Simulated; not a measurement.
# V_N-Be_Ga in GaN (F-43m), charge 0, part 2 of 2

One charge state (0) of a complex in GaN (F-43m), run in a cell of 54 host atoms with 1 site emptied and Be put on another atom's site.

Plane-wave PAW DFT, r2SCAN; relaxation and single points of a defect supercell.

So far: Starting point; Relaxation, r2SCAN.

### Step 3. Levels and charges at this geometry

Level of this step: plane-wave PAW DFT, r2SCAN; single point of a neutral defect supercell on the structure relaxed with r2SCAN; PAW set soft_1.

This run also reports how far each state near the gap is spread, and the spin density at the nuclei.

Contents of q0_M2.point/input.yaml:

```yaml
crystal:
  checkpoint: "../q0_M2.relax.run"
  host: checkpoint
basis:
  ecutwfc: 500
  xc_grid: 2
hamiltonian:
  xc: r2scan
  pseudopotentials: { kind: paw, paw: { folder: soft_1 } }
kpoints:
  mp_grid: { grid: [2, 2, 2], shift: [0.5, 0.5, 0.5] }
magnetization:
  spin_polarized: true
  initial_magnetization: 2
  spin_locking: { lock_magnetization: hard }
scf:
  occupations: { method: fixed }
  max_iter: 80
output:
  forces: true
  eigenvalues: true
  charged_corrections:
    epsilon: 6.0
    static_epsilon: 10.56
    defect_position: [0.375, 0.541667, 0.375]
  eigenstates: { localisation: true }
  populations: true
  efg: {}
  band_densities: [{ bands: [v1, v1] }, { bands: [c1, c1] }]
  write_density: true
  write_potential: true
  volumetric_format: npy
  elf: true
checkpoint:
  read: "../q0_M2.relax.run"
  write: "../q0_M2.point.run"
  compress: false
  write_wavefunctions: false
  write_every: 100000
```

Launch:

```
> dft run input.yaml --threads 8 --pin off --max-ram 15073MiB --backend cpu --events-out ev --progress --plain --runs-dir out
```

Numbers of over 12 decimals in the logs are rounded to 6 here.

The program printed:

```text
[...]
crystal.checkpoint: the structure is that of <dir>, a `relax` run, at its step 8: its result, under r2scan at a charge of 0 e; 53 atoms read, 0 with a starting moment; crystal.structure_sha256 for this input is
[...]
Crystal: 53 atoms, lattice volume = 614.353 Å³
Basis set: ecut = 500 eV, 15593 PW (Γ), exchange–correlation on 144×144×144 points (8 copies of the dense FFT grid, shifted against one another)
Bands: 289, of which v1, the nominal top of the filled ones, is band 235 counted from 1 (234 counted from 0)
Symmetry: 1 space group operations
[...]
k-points: 4 of 8 (time reversal used)
[...]
Stability of the state it starts from, as read at its close in the collinear treatment: not read, because the mixer in use, unlike msr1, does not test its closes by its own steps (another_mixer); its run was given moments
Starting moments: Σ|m| = 2 μB on 53 of 53 sites; this step starts from the density that it was given
[...]
SCF iter   1: F=—  HF=-108675.943925 eV  |F-HF|=—  |Δ(HF+E_count)|=         —  Δρ=8.84e-7 (↑8.84e-7 ↓8.50e-7)  dr2=1.84e-8  dr2_τ=6.31e-11  dr2_m=1.89e-11  M=2.000 μB ∫|m|=2.096 μB  β_m=1.20  ethr=1.24e-11  ⟨swp⟩=3.5  Hψ=5704  notcnv=0
[...]
SCF iter   2: F=-108675.943925 eV  HF=-108675.943925 eV  |F-HF|=1.40e-8  |Δ(HF+E_count)|=   1.41e-8  Δρ=6.89e-7 (↑6.89e-7 ↓6.88e-7)  dr2=1.20e-8  dr2_τ=3.66e-11  dr2_m=2.67e-12  M=2.000 μB ∫|m|=2.096 μB  ethr=3.92e-12  ⟨swp⟩=5.8  Hψ=9991  notcnv=0
SCF 1 converged in 2 iterations: F = -108675.943925 eV  dr2 = 1.20e-8
[...]
this state was not tested for a lower state beside it, because the mixer in use, unlike msr1, does not test its closes by its own steps (another_mixer; see scf.mixing.algorithm and scf.lower_state_search)
SCF converged after 2 iterations
Magnetization: 2.0000 μB (236.0000 up, 234.0000 down)
Absolute magnetization: 2.0879 μB (∫|ρ↑−ρ↓|, with the PAW one-centre terms)
[...]
Per-site moments (μB) at R_I (Å): [(0.000592305, 0.801659), (0.00471744, 0.802216), (0.00489281, 0.804380), [... 50 left out ...]
Free energy (F): -108675.943925 eV
[...]
Internal energy: -108675.943925 eV  (E = F + TS)
E sigma→0 (E₀):  -108675.943925 eV
Fermi energy:    10.966114 (↑ 11.970769, ↓ 8.927546) eV
[...]
--- Forces (eV/Å), atoms counted from 1 ---
  atom   1  Ga     0.00235551     0.00107395    -0.00123763
  atom   2  N      0.00009153     0.00305230    -0.00130006
  [... 13 atoms left out ...]
  atom  16  N      0.00116229     0.00008794    -0.00223279
  [... 10 atoms left out ...]
  atom  27  Ga    -0.00642518     0.00380423     0.01139409
  atom  28  Ga    -0.00589043     0.00399274     0.00547021
  atom  29  N      0.00273575     0.00414055    -0.00182954
  atom  30  Ga    -0.00051565     0.00305103    -0.00136323
  atom  31  N      0.00197403     0.00032074     0.00152503
  atom  32  Be    -0.00327145     0.00584768    -0.00100567
  atom  33  N     -0.00064388    -0.00285479    -0.00163216
  atom  34  Ga    -0.00399725     0.00085845     0.00037677
  [... 9 atoms left out ...]
  atom  44  Ga    -0.00183150    -0.00863608    -0.00659616
  [... 9 atoms left out ...]
  max |Σ_I F_I| component: 3.08e-3 eV/Å
--- PAW observables at the nuclei: V_zz in 10²¹ V/m², potentials from the cell's mean, atoms counted from 1 ---
  [... 30 lines on atoms farther from the defect left out ...]
  atom  16  N  V_zz =    -1.341556   η = 0.8371   by run symmetry: allowed
            electrostatic potential = -517.623060 V   contact ρ = 1412.418125 e/Å³   contact ρ_s (e/Å³): all electrons +0.208290, valence +0.229157
  [... 20 lines on atoms farther from the defect left out ...]
  atom  27  Ga V_zz =   +12.786983   η = 0.2613   by run symmetry: allowed
[...]
atom  28  Ga V_zz =   +14.709143   η = 0.1523   by run symmetry: allowed
[...]
atom  29  N  V_zz =    +1.681845   η = 0.3013   by run symmetry: allowed
[...]
atom  30  Ga V_zz =    +1.691596   η = 0.5696   by run symmetry: allowed
[...]
atom  31  N  V_zz =    -1.454551   η = 0.8751   by run symmetry: allowed
[...]
atom  32  Be V_zz =    +1.288548   η = 0.0033   by run symmetry: allowed
[...]
atom  33  N  V_zz =    -1.374275   η = 0.8725   by run symmetry: allowed
[...]
atom  34  Ga V_zz =    +1.786674   η = 0.6191   by run symmetry: allowed
[...]
atom  44  Ga V_zz =    +7.950565   η = 0.2044   by run symmetry: allowed
[...]
--- Band table (eV; the first three rows and the last of 8) ---
[...]
[... further k-points left out ...]
--- Löwdin populations: 53 sites ---
  site symbol       q [e]    m [muB]
     0     Ga     12.1675     0.0028
     1      N      5.8083     0.0054
  [... 13 atoms left out ...]
    15      N      6.0078     0.0250
  [... 10 atoms left out ...]
    26     Ga     12.3449     0.3452
    27     Ga     12.3154     0.2984
    28      N      5.7892     0.0402
    29     Ga     12.1792     0.0017
    30      N      6.0073     0.0202
    31     Be      0.4368     0.0009
    32      N      6.0077     0.0233
    33     Ga     12.1783     0.0006
  [... 9 atoms left out ...]
    43     Ga     12.4297     0.4808
  [... 9 atoms left out ...]
  spilling = 0.002092 (of n_electrons = 470.000000)
--- Band densities, each state counted as filled ---
  window                                       electrons  max residual (eV)  cut levels
  bands: [v1, v1]                    1.000000 + 1.000000             6.3e-5           0
  bands: [c1, c1]                    1.000000 + 1.000000             4.3e-5           0
```

Run time: 70 s. Hardware: 8 threads of Arm Neoverse V2, shared host; peak memory 7.6 GiB; 7.8 min of CPU time.

States next to the filling edge at the first k-point, on the run's own zero (eigenstates.tsv). The participation number counts the atoms that a state is spread over, of 53; bands count from 0.

```
spin  band  energy (eV)  occupation  participation  largest share on  share
down   228        8.259        1.00           29.1               N51   0.07
down   229        8.340        1.00           29.7               N16   0.07
down   230        8.493        1.00           32.5               N33   0.06
down   231        8.513        1.00           31.3               N33   0.06
down   232        8.917        1.00           31.1               N37   0.05
down   233        8.928        1.00           29.5               N49   0.06
down   234        9.961        0.00           10.8              Ga28   0.18
down   235       12.131        0.00           49.4              Ga27   0.04
down   236       12.958        0.00           16.2              Ga27   0.19
down   237       13.286        0.00           12.2              Ga44   0.18
down   238       13.749        0.00           47.7              Be32   0.04
  up   230        8.452        1.00           32.2               N33   0.06
  up   231        8.469        1.00           32.1               N33   0.06
  up   232        8.776        1.00           18.9              Ga28   0.12
  up   233        8.891        1.00           31.3               N49   0.05
  up   234        8.902        1.00           31.5               N49   0.05
  up   235       11.824        1.00           19.5              Ga27   0.15
  up   236       12.244        0.00           21.8              Ga44   0.15
  up   237       12.635        0.00           11.5              Ga28   0.22
  up   238       13.666        0.00           46.2              Ga27   0.04
  up   239       13.734        0.00           49.3              Ga28   0.03
  up   240       13.769        0.00           49.3              Ga52   0.03
```

Under r2SCAN at the first k-point of a 2×2×2 shifted mesh, the highest filled state is spin up, spread over 20 of 53 atoms, and the lowest empty one, 1.86 eV below it, is spin down, spread over 11 of 53 atoms.

Valence electrons by atom (Löwdin), nearest atoms first, with the excess over far atoms of the same element, which can also hold differences between inequivalent host sites (the log counts sites from 0):

```
atom  distance from the centre (Å)  electrons  excess
Be32                          1.40      0.437       -
 N33                          2.34      6.008   0.205
 N16                          2.34      6.008   0.205
 N31                          2.35      6.007   0.204
Ga44                          2.50     12.430   0.261
Ga28                          2.52     12.315   0.146
Ga27                          2.53     12.345   0.176
Ga34                          3.27     12.178   0.009
```

The largest moments in the atoms' spheres: Ga44 0.08, N45 0.07, N10 0.07, N39 0.06, N22 0.05, N12 0.05 μB.

Contact couplings A = (2/3) μ0 ge μB gN μN ρs / (2S h), for each element's most abundant magnetic isotope:

```
atom  isotope  distance from the centre (Å)  contact spin density (e/Å³)  A (MHz)
Ga44     69Ga                          2.50                         13.1   1043.7
Ga27     69Ga                          2.53                         6.93    552.2
Ga28     69Ga                          2.52                         3.88    309.1
 Ga9     69Ga                          5.11                         1.24     98.9
 Ga7     69Ga                          5.11                         1.22     97.5
 Ga3     69Ga                          3.99                        0.732     58.3
Ga25     69Ga                          5.11                        0.723     57.6
Ga21     69Ga                          3.99                        0.550     43.9
Ga19     69Ga                          4.00                        0.387     30.8
 N45      14N                          3.34                         1.00     24.0
```

Spin density in the bc plane at fractional x = 0.375, through the centre, with atoms of Ga and N within 0.45 Å of it.

Ten even steps from '0' (-0.16 × 1e-2 e/Å³) to '9' (9.92 × 1e-2 e/Å³), each cell a mean:
```
000000000000000000000000000
000000000000000000000000000
100000000000000000000000000
110000000001000000000000000
121000000002100000000000000
012420000011100000000000000
002530000012200000000000000
000100000000000000000000000
000000121110000000000000000
000000245442100000000000000
000001257875210000000000000
000001357886310000000000000
113300258876421000000100000
122730159986421000011210000
010230036996421000001110000
000010012587421000000000000
000000000245321000000000000
000000000012210000000000000
000000000000000000000000000
000000000011000000000000000
000000000013200000011000000
000000000001100000000100000
000000000001100000000110000
000000000000100000000000000
```
Columns run along b (9.5 Å), rows up along c (9.5 Å). Atoms in or near the plane, at fractional coordinates: Ga at (0.00, 0.00), N at (0.09, 0.08), Ga at (0.00, 0.33), N at (0.08, 0.42), Ga at (0.00, 0.67), N at (0.08, 0.75), Ga at (0.34, 0.00), N at (0.42, 0.09), Ga at (0.33, 0.34), Ga at (0.33, 0.67), N at (0.42, 0.75), Ga at (0.67, 0.01), N at (0.75, 0.10), N at (0.75, 0.41) and more.

Valence density in the bc plane at fractional x = 0.375, through the centre, with atoms of Ga and N within 0.45 Å of it. It is the smooth field of the valence electrons, not physical close to the nuclei.

Ten steps, logarithmic in the rise over the least value, from '0' (0 e/Å³) to '9' (10 e/Å³), each cell a mean:
```
963222359963222358963222369
653211135653211124653211135
443210012443210012443210013
455321012454320012455321012
466642112466532112467642112
467754333467753223467754333
456654455456664455456664455
744444479744444479744444479
963222368853222369963222369
653111134543111135763211135
443210012222100013443210013
455321011111000012454310012
467642111110000012566532112
467754332110000012467753323
456654455321000001357764455
844444478631000001234554479
963222358852100001122333369
753211134543100001222211135
443210013443210012343210013
455321012455421012466421012
466642112467642112467642112
467764333467764333467764333
446664455445664456445654456
854444479854444479854443479
```
Columns run along b (9.5 Å), rows up along c (9.5 Å). Atoms in or near the plane, at fractional coordinates: Ga at (0.00, 0.00), N at (0.09, 0.08), Ga at (0.00, 0.33), N at (0.08, 0.42), Ga at (0.00, 0.67), N at (0.08, 0.75), Ga at (0.34, 0.00), N at (0.42, 0.09), Ga at (0.33, 0.34), Ga at (0.33, 0.67), N at (0.42, 0.75), Ga at (0.67, 0.01), N at (0.75, 0.10), N at (0.75, 0.41) and more.

Electrostatic potential energy in the bc plane at fractional x = 0.375, through the centre, with atoms of Ga and N within 0.45 Å of it. With pseudopotentials it is smooth inside the atoms' cores, unlike the true potential.

Ten even steps from '_' (-30 eV) to '@' (34 eV), each cell a mean:
```
@@**==******++**@@@@##==++****++++%%@@##==++****++**@@
##++==++******++++##**==++******++++**++==++******++++
====++++********++======++********++++==++++********++
++==++************++==++************++====************
++..__--++********++::..--**********++..__::++********
++::____--++====++++::____--++++++++++::____--++++==++
====::..--====****====::__::++==++++====::..--++==****
%%++++++++++++%%@@##==++++++++==##@@##++++++++++++%%@@
@@**==******++**@@@@++++******++**@@@@**==******++**@@
##++==++******==++**++==++****++==**%%**==++****++++++
====++**********++====++**********++======++********++
++====******************************++==++************
++..__::++**************************++....--**********
++::____--++++==++******************++..____==++++==++
====::..--====++++==++**********++++++==..__::++==****
%%++++++++++++##@@##==++********++==--==++====++++%%@@
@@**==******++**@@%%++++********++==::::==++****++**@@
##**==++****++==++**++==**********++==::--++****++==++
====++++********++====++************++++++++********++
++====************++====++**********++----++**********
++::__::++********++..__::++********++..__..++********
++::____--++++==++++::____--++======++::____::++++==++
++==::..::====++**====--..--++==****++==--::--++==****
%%++++++++++==##@@%%++++++++++==##@@%%++++++**++++%%@@
```
Columns run along b (9.5 Å; values clipped at the 3rd and 97th percentile), rows up along c (9.5 Å). Atoms in or near the plane, at fractional coordinates: Ga at (0.00, 0.00), N at (0.09, 0.08), Ga at (0.00, 0.33), N at (0.08, 0.42), Ga at (0.00, 0.67), N at (0.08, 0.75), Ga at (0.34, 0.00), N at (0.42, 0.09), Ga at (0.33, 0.34), Ga at (0.33, 0.67), N at (0.42, 0.75), Ga at (0.67, 0.01), N at (0.75, 0.10), N at (0.75, 0.41) and more.

From the caveats of place-levels on the r2SCAN run of this state at a 2×2×2 shifted mesh, each cut to its opening words:

- charge 0 (2 μB): its displacements don't fall off away from the defect: farther atoms stand 0.024 Å off the host's places
- charge 0 (2 μB): its moments are held at its close (magnetization.spin_locking), by a field of 0.931 eV a Bohr magneton, and its energy and levels are of the state that this [...]
- charge 0 (2 μB): flagged: stability check not made

### Step 4. Results

| Property | Result |
| --- | --- |
| charge | 0 |
| total moment | 2.00 μB, locked in the input |
| energy over the lowest state of this charge, uncorrected | 2.36 eV |
| energy gained in the first finished relaxation of this state as set up | 2.58 eV, from the randomly displaced start |
| largest displacement from the ideal sites | 0.42 Å |
| atoms nearest to the centre | Be 1.40, N 2.34, N 2.34, N 2.35, Ga 2.50, Ga 2.52, Ga 2.53 Å |
| highest filled state at the first k-point | spin up, spread over 20 of 53 atoms |
| lowest empty state at the first k-point | 1.86 eV below it, spin down, spread over 11 of 53 atoms |
| largest contact hyperfine coupling | 1044 MHz (69Ga, Ga44) |

What this shows: At charge 0 the cell relaxes by 2.58 eV from its start (a figure that depends in part on that start) in its first finished relaxation; after the last one (r2SCAN) atoms stand up to 0.42 Å from the ideal sites; at the first k-point the highest filled state is spread over 20 of 53 atoms and the lowest empty one lies 1.86 eV below it. place-levels (r2SCAN) holds charge 0 at 0 μB (lowest) and 2 μB (2.36 eV over the lowest), and puts (+1/0) at 0.37 eV and (0/−1) at 2.42 eV (with band filling) above the valence top, with a gap of 2.17 eV. Another run of this charge, with another spin or start, lies 2.36 eV lower under r2SCAN at a 2×2×2 shifted mesh, so this is not the ground state. The energy fell by 2.577 eV from the randomly displaced start; against the sites as typed, Be32 ends farthest off, by 0.42 Å, once the mean shift is taken out. Keep in mind: r2SCAN makes the gap too small and tends to spread out bound carriers.

[Logs are printed without paths, hosts, clocks, repeated set-up lines and the standing remarks that a program may print on its own settings, such as how far it seeks lower states.]

[Hosts, paths, dates, database ids (printed as entryN), source tags and the programs' standing remarks are cut or masked in the printed files.]

[A defect's name tells the site on which it was built; relaxed atoms can leave that site.]

[For some hosts the program warned that the k-mesh of the response run may be too coarse for force constants and the static dielectric constant; such warnings are not shown here.]
